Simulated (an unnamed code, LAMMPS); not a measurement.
# Site preference of Ge in place of Si in amorphous SiO1.7 (154 atoms)

At which site of amorphous SiO1.7 (154 atoms) does Ge in place of Si cost least, and what about the site decides it?

Main program and level: unnamed code; Kohn-Sham DFT, PBE, PAW (set soft_2), plane waves.

## 1. The starting structure

The cell holds 154 atoms: 57 Si and 97 O. Cell: a = 13.312 Å, b = 13.312 Å, c = 13.312 Å, α = 90.0°, β = 90.0°, γ = 90.0°. 154 atoms (57 Si, 97 O) placed at random at 2.22 g/cm³, melted at 5000 K for 10 ps at fixed volume with the Tersoff Si-O potential (Munetoh et al., Comput. Mater. Sci. 39, 334 (2007)). Quenched from 5000 K to 100 K at 100 K/ps and fixed volume, held 5 ps.

Limits known from the start: The quench rate of 100 K/ps is many orders above laboratory rates, so the cell is likely richer in defects and strain than a real sample. The network of bonds at the start is that of the classical potential that made the cell, and needn't be the one that DFT or experiment would give. The Brillouin zone is sampled at Γ only, in a cell whose shortest periodic width is 13 Å.

## 2. Single point at the start

A single point comes first, to see the forces before anything moves.

Contents of input.yaml:

```yaml
crystal:
  lattice:
    - [13.3125, 0.0, 0.0]
    - [0.0, 13.3125, 0.0]
    - [0.0, 0.0, 13.3125]
  atoms:
    - { symbol: Si, position: [0.11581, 0.19273, 0.99348] }
    - { symbol: Si, position: [0.64913, 0.29604, 0.23808] }
    - { symbol: Si, position: [0.16528, 0.98222, 0.08567] }
    - { symbol: Si, position: [0.94909, 0.35901, 0.63207] }
    - { symbol: Si, position: [0.75424, 0.22649, 0.59246] }
    - { symbol: Si, position: [0.82214, 0.68548, 0.36688] }
    - { symbol: Si, position: [0.19121, 0.3764, 0.11861] }
    - { symbol: Si, position: [0.49195, 0.2421, 0.09667] }
    - { symbol: Si, position: [0.87986, 0.23162, 0.27206] }
    - { symbol: Si, position: [0.05115, 0.78553, 0.73136] }
    - { symbol: Si, position: [0.98017, 0.01369, 0.23138] }
    - { symbol: Si, position: [0.68403, 0.98406, 0.27546] }
    - { symbol: Si, position: [0.38545, 0.28123, 0.53965] }
    - { symbol: Si, position: [0.24602, 0.72267, 0.24054] }
    - { symbol: Si, position: [0.69695, 0.20915, 0.82035] }
    - { symbol: Si, position: [0.14433, 0.78022, 0.94984] }
    - { symbol: Si, position: [0.63831, 0.63595, 0.65062] }
    - { symbol: Si, position: [0.3184, 0.26894, 0.76726] }
    - { symbol: Si, position: [0.49404, 0.12966, 0.30279] }
    - { symbol: Si, position: [0.34876, 0.94305, 0.22634] }
    - { symbol: Si, position: [0.19708, 0.53802, 0.95778] }
    - { symbol: Si, position: [0.52179, 0.43577, 0.63768] }
    - { symbol: Si, position: [0.96436, 0.43505, 0.29858] }
    - { symbol: Si, position: [0.08273, 0.56962, 0.14007] }
    - { symbol: Si, position: [0.17229, 0.77044, 0.45912] }
    - { symbol: Si, position: [0.73642, 0.91923, 0.87174] }
    - { symbol: Si, position: [0.80535, 0.58213, 0.81451] }
    - { symbol: Si, position: [0.88127, 0.81845, 0.19187] }
    - { symbol: Si, position: [0.75563, 0.51481, 0.21636] }
    - { symbol: Si, position: [0.40799, 0.62833, 0.70894] }
    - { symbol: Si, position: [0.24925, 0.96963, 0.55895] }
    - { symbol: Si, position: [0.02066, 0.46388, 0.81149] }
    [... 116 atom lines left out ...]
    - { symbol: O, position: [0.45152, 0.88326, 0.20148] }
    - { symbol: O, position: [0.68534, 0.49647, 0.11353] }
    - { symbol: O, position: [0.79102, 0.62315, 0.26324] }
    - { symbol: O, position: [0.22431, 0.71269, 0.3626] }
    - { symbol: O, position: [0.42803, 0.50738, 0.67865] }
    - { symbol: O, position: [0.76241, 0.61108, 0.68537] }
kpoints:
  mp_grid: { grid: [1, 1, 1] }
hamiltonian:
  xc: pbe
scf:
  occupations: { method: fermi_dirac, width: 0.025 }
output:
  forces: true
```

The run is started by

```console
$ dft run input.yaml --threads 4 --pin off --max-ram 8192MiB --backend cpu --events-out ev --progress --plain --runs-dir out
```

Numbers of over 12 decimals in the logs are rounded to 6 here.

Log:

```text
Engine: dft, aarch64-unknown-linux-gnu
Pseudopotentials: kind: paw
Pseudopotential: Si, paw, valence charge 4, recommended cutoff 420 eV (normal), Si.paw
Pseudopotential: O, paw, valence charge 6, recommended cutoff 420 eV (normal), O.paw
[... 5 lines on functional and potentials left out ...]
Crystal: 154 atoms, lattice volume = 2359.277 Å³
Basis set: ecut = 420 eV, 46297 PW (Γ), exchange–correlation on 180×180×180 points (8 copies of the dense FFT grid, shifted against one another)
Bands: 559, of which v1, the nominal top of the filled ones, is band 405 counted from 1 (404 counted from 0)
Symmetry: 1 space group operations
Space group: P1 (ITA 1), of the structure as read, at distance tolerance 1.3e-4 Å
k-points: 1
[... 5 lines on functional and potentials left out ...]
Initial density: superposition of atomic densities (neutral atoms: chi_scale 0, normalization atom), corrected by the library's trained network
Initial wavefunctions: pseudopotential atomic-orbital guess
Functional: x = pbe(κ = 0.804, μ = 0.219515), c = pbe(β = 0.066725)
SCF iter   1: F=—  HF=-91343.386943 eV  |F-HF|=—  |Δ(HF+E_count)|=         —  Δρ=1.22e-2  dr2=1.59e1  ethr=1.77e-3  ⟨swp⟩=6.0  Hψ=2711  notcnv=0  defer=77
preconditioner: auto → LDOS  [metal: Δε(μ)=0.043 eV  Ē_g=14.374 eV  σ=0.025 eV  W_gap=0.40  n_scr=460 (ndim 8)  ℏωp=21.4 eV  f_vac=0.181  D(μ)=37.75/eV (n_scr^D=178)  β→1.0]
SCF iter   2: F=—  HF=-91343.280293 eV  |F-HF|=—  |Δ(HF+E_count)|=   1.07e-1  Δρ=1.26e-2  dr2=1.47e1  ethr=1.77e-3  ⟨swp⟩=3.0  Hψ=668  notcnv=0  defer=137
SCF iter   3: F=—  HF=-91342.320892 eV  |F-HF|=—  |Δ(HF+E_count)|=   9.59e-1  Δρ=5.51e-3  dr2=3.00e0  ethr=1.77e-3  ⟨swp⟩=3.0  Hψ=454  notcnv=0  defer=137
SCF iter   4: F=—  HF=-91342.192219 eV  |F-HF|=—  |Δ(HF+E_count)|=   1.29e-1  Δρ=4.64e-3  dr2=1.85e0  ethr=3.71e-4  ⟨swp⟩=3.0  Hψ=550  notcnv=0  defer=46
automatic band count: iteration 4 solves 469 bands in place of 559: the levels show a gap, and the empty bands left out lie too high to hold charge; the band table lists the bands solved (type scf.n_extra_bands for more)
SCF iter   5: F=—  HF=-91342.172264 eV  |F-HF|=—  |Δ(HF+E_count)|=   2.00e-2  Δρ=4.36e-3  dr2=1.54e0  ethr=2.28e-4  ⟨swp⟩=2.0  Hψ=434  notcnv=0  defer=46
SCF iter   6: F=—  HF=-91342.254971 eV  |F-HF|=—  |Δ(HF+E_count)|=   8.27e-2  Δρ=6.90e-3  dr2=6.79e0  ethr=1.90e-4  ⟨swp⟩=4.0  Hψ=457  notcnv=0  defer=46  recentre
SCF iter   7: F=—  HF=-91342.109830 eV  |F-HF|=—  |Δ(HF+E_count)|=   1.45e-1  Δρ=1.45e-3  dr2=1.24e-1  ethr=1.90e-4  ⟨swp⟩=5.0  Hψ=1136  notcnv=0  defer=136
automatic band count: iteration 7 solves 559 bands in place of 469: the levels no longer show a gap clear of their residuals, so the SCF keeps every band
SCF iter   8: F=—  HF=-91342.103522 eV  |F-HF|=—  |Δ(HF+E_count)|=   6.31e-3  Δρ=8.16e-4  dr2=4.09e-2  ethr=1.53e-5  ⟨swp⟩=1.0  Hψ=643  notcnv=0  defer=136
SCF iter   9: F=—  HF=-91342.102415 eV  |F-HF|=—  |Δ(HF+E_count)|=   1.11e-3  Δρ=5.99e-4  dr2=2.15e-2  ethr=5.05e-6  ⟨swp⟩=2.0  Hψ=430  notcnv=0  defer=136
SCF iter  10: F=—  HF=-91342.101843 eV  |F-HF|=—  |Δ(HF+E_count)|=   5.72e-4  Δρ=4.88e-4  dr2=1.65e-2  ethr=2.66e-6  ⟨swp⟩=2.0  Hψ=427  notcnv=0  defer=136
[...]
SCF iter  15: F=—  HF=-91342.101044 eV  |F-HF|=—  |Δ(HF+E_count)|=   4.69e-5  Δρ=7.05e-5  dr2=1.81e-4  ethr=9.44e-8  ⟨swp⟩=2.0  Hψ=435  notcnv=0  defer=136
SCF iter  16: F=—  HF=-91342.101074 eV  |F-HF|=—  |Δ(HF+E_count)|=   3.01e-5  Δρ=5.49e-5  dr2=1.23e-4  ethr=2.23e-8  ⟨swp⟩=2.0  Hψ=614  notcnv=0  defer=136
SCF iter  17: F=—  HF=-91342.101064 eV  |F-HF|=—  |Δ(HF+E_count)|=   1.04e-5  Δρ=4.49e-5  dr2=9.50e-5  ethr=1.51e-8  ⟨swp⟩=2.0  Hψ=820  notcnv=0  defer=136
SCF iter  18: F=—  HF=-91342.101270 eV  |F-HF|=—  |Δ(HF+E_count)|=   2.06e-4  Δρ=2.43e-5  dr2=2.42e-5  ethr=1.17e-8  ⟨swp⟩=3.0  Hψ=851  notcnv=0  defer=136
SCF iter  19: F=—  HF=-91342.101269 eV  |F-HF|=—  |Δ(HF+E_count)|=   8.03e-7  Δρ=1.66e-5  dr2=1.13e-5  ethr=2.99e-9  ⟨swp⟩=2.0  Hψ=820  notcnv=0  defer=136
SCF iter  20: F=—  HF=-91342.101269 eV  |F-HF|=—  |Δ(HF+E_count)|=   2.94e-7  Δρ=9.90e-6  dr2=3.97e-6  ethr=1.40e-9  ⟨swp⟩=2.0  Hψ=821  notcnv=0  defer=136
SCF iter  21: F=—  HF=-91342.101269 eV  |F-HF|=—  |Δ(HF+E_count)|=   6.20e-8  Δρ=6.77e-6  dr2=1.79e-6  ethr=4.90e-10  ⟨swp⟩=2.0  Hψ=821  notcnv=0  defer=136
SCF iter  22: F=—  HF=-91342.101269 eV  |F-HF|=—  |Δ(HF+E_count)|=   7.08e-8  Δρ=3.96e-6  dr2=6.07e-7  ethr=2.21e-10  ⟨swp⟩=2.0  Hψ=825  notcnv=0  defer=136
SCF iter  23: F=—  HF=-91342.101269 eV  |F-HF|=—  |Δ(HF+E_count)|=   1.68e-8  Δρ=2.45e-6  dr2=2.18e-7  ethr=7.50e-11  ⟨swp⟩=2.0  Hψ=821  notcnv=0  defer=136
SCF iter  24: F=-91342.101269 eV  HF=-91342.101269 eV  |F-HF|=5.78e-8  |Δ(HF+E_count)|=  8.44e-10  Δρ=1.70e-6  dr2=9.64e-8  ethr=1.23e-11  ⟨swp⟩=4.0  Hψ=1376  notcnv=0
SCF 1 converged in 24 iterations: F = -91342.101269 eV  dr2 = 9.64e-8
  greatest PAW one-centre occupation: 0.897 electrons in one spin orbital (limit 2), on the O atom at site 135 (counted from 0), in its partial waves of l = 0
SCF converged after 24 iterations
Free energy (F): -91342.101269 eV
Harris-Foulkes:  -91342.101269 eV  (|F-HF|=5.78e-8)
Internal energy: -91341.983161 eV  (E = F + TS)
E sigma→0 (E₀):  -91342.042215 eV
Entropy (-TS):   -0.118108 eV (-0.767 meV/atom)
Fermi energy:    5.879638 eV
--- Per-component energies (eV) ---
  E_band       = -4290.615068
  E_kinetic    = 19750.585451
  E_local      = -61601.201622  (includes V_loc(G=0)·N_el)
  E_nonlocal   = 6016.033463
  E_hartree    = 23536.861503
  E_xc         = -10338.271057
  E_vxc        = -11847.681584  (∫ρ·V_xc dr)
  E_paw        = -44621.988838  (= ΣΔE_a)
  E_vpaw       = -3682.318790  (= ΣTr[D̂ρ^β])
  E_aug_tail   = 0.243896  (compensation charges beyond the density's cutoff)
  E_ewald      = -24084.245956
  E_smearing   = -0.118108  (= −TS)
  E_closure    = 0.000000  (closes the sum)
  Σ components = -91342.101269   (vs F -91342.101269, Δ=0.00e0)
--- Forces (eV/Å), atoms counted from 1 ---
  atom   1  Si    -0.31820318    -0.32539348     3.13826371
  atom   2  Si     0.76397314    -3.14602957    -0.26264220
  atom   3  Si     1.25060675    -2.34002652     0.08566471
  atom   4  Si    -2.79513700     0.99741985    -0.53519747
  atom   5  Si    -0.80924408    -1.71325042    -0.29875276
  atom   6  Si    -2.91479616    -1.57731176     1.62283660
  atom   7  Si     1.18694759    -1.87675335     1.23420845
  atom   8  Si    -4.29859687    -0.25345396     0.82572286
  atom   9  Si    -2.77486607    -3.02029949     0.50417308
  atom  10  Si     1.76161766     0.44099819     0.30633108
  atom  11  Si     2.58085548     1.40006715     0.03096828
  atom  12  Si    -3.32368572     0.04851893     0.61636641
  atom  13  Si    -0.56301453    -2.10886640     0.19695709
  atom  14  Si     0.33102684     0.35899847     1.25084377
[...]
atom 153  O     -1.37080309    -0.29967683    -0.48278315
  atom 154  O     -1.09712567     0.86916790     1.54312898
  max |Σ_I F_I| component: 9.33e-5 eV/Å
```

Elapsed: 77 s, on 4 threads of Arm Neoverse V2, shared host; peak memory 3.3 GiB; 4.9 min of CPU time.

The r.m.s. force at the start is 1.4 eV/Å.

(Part 1 of 3 ends here.)

[Logs are printed without paths, hosts, clocks, repeated set-up lines and the standing remarks that a program may print on its own settings, such as how far it seeks lower states.]

[Hosts, paths, dates, database ids (printed as entryN), source tags and the programs' standing remarks are cut or masked in the printed files.]
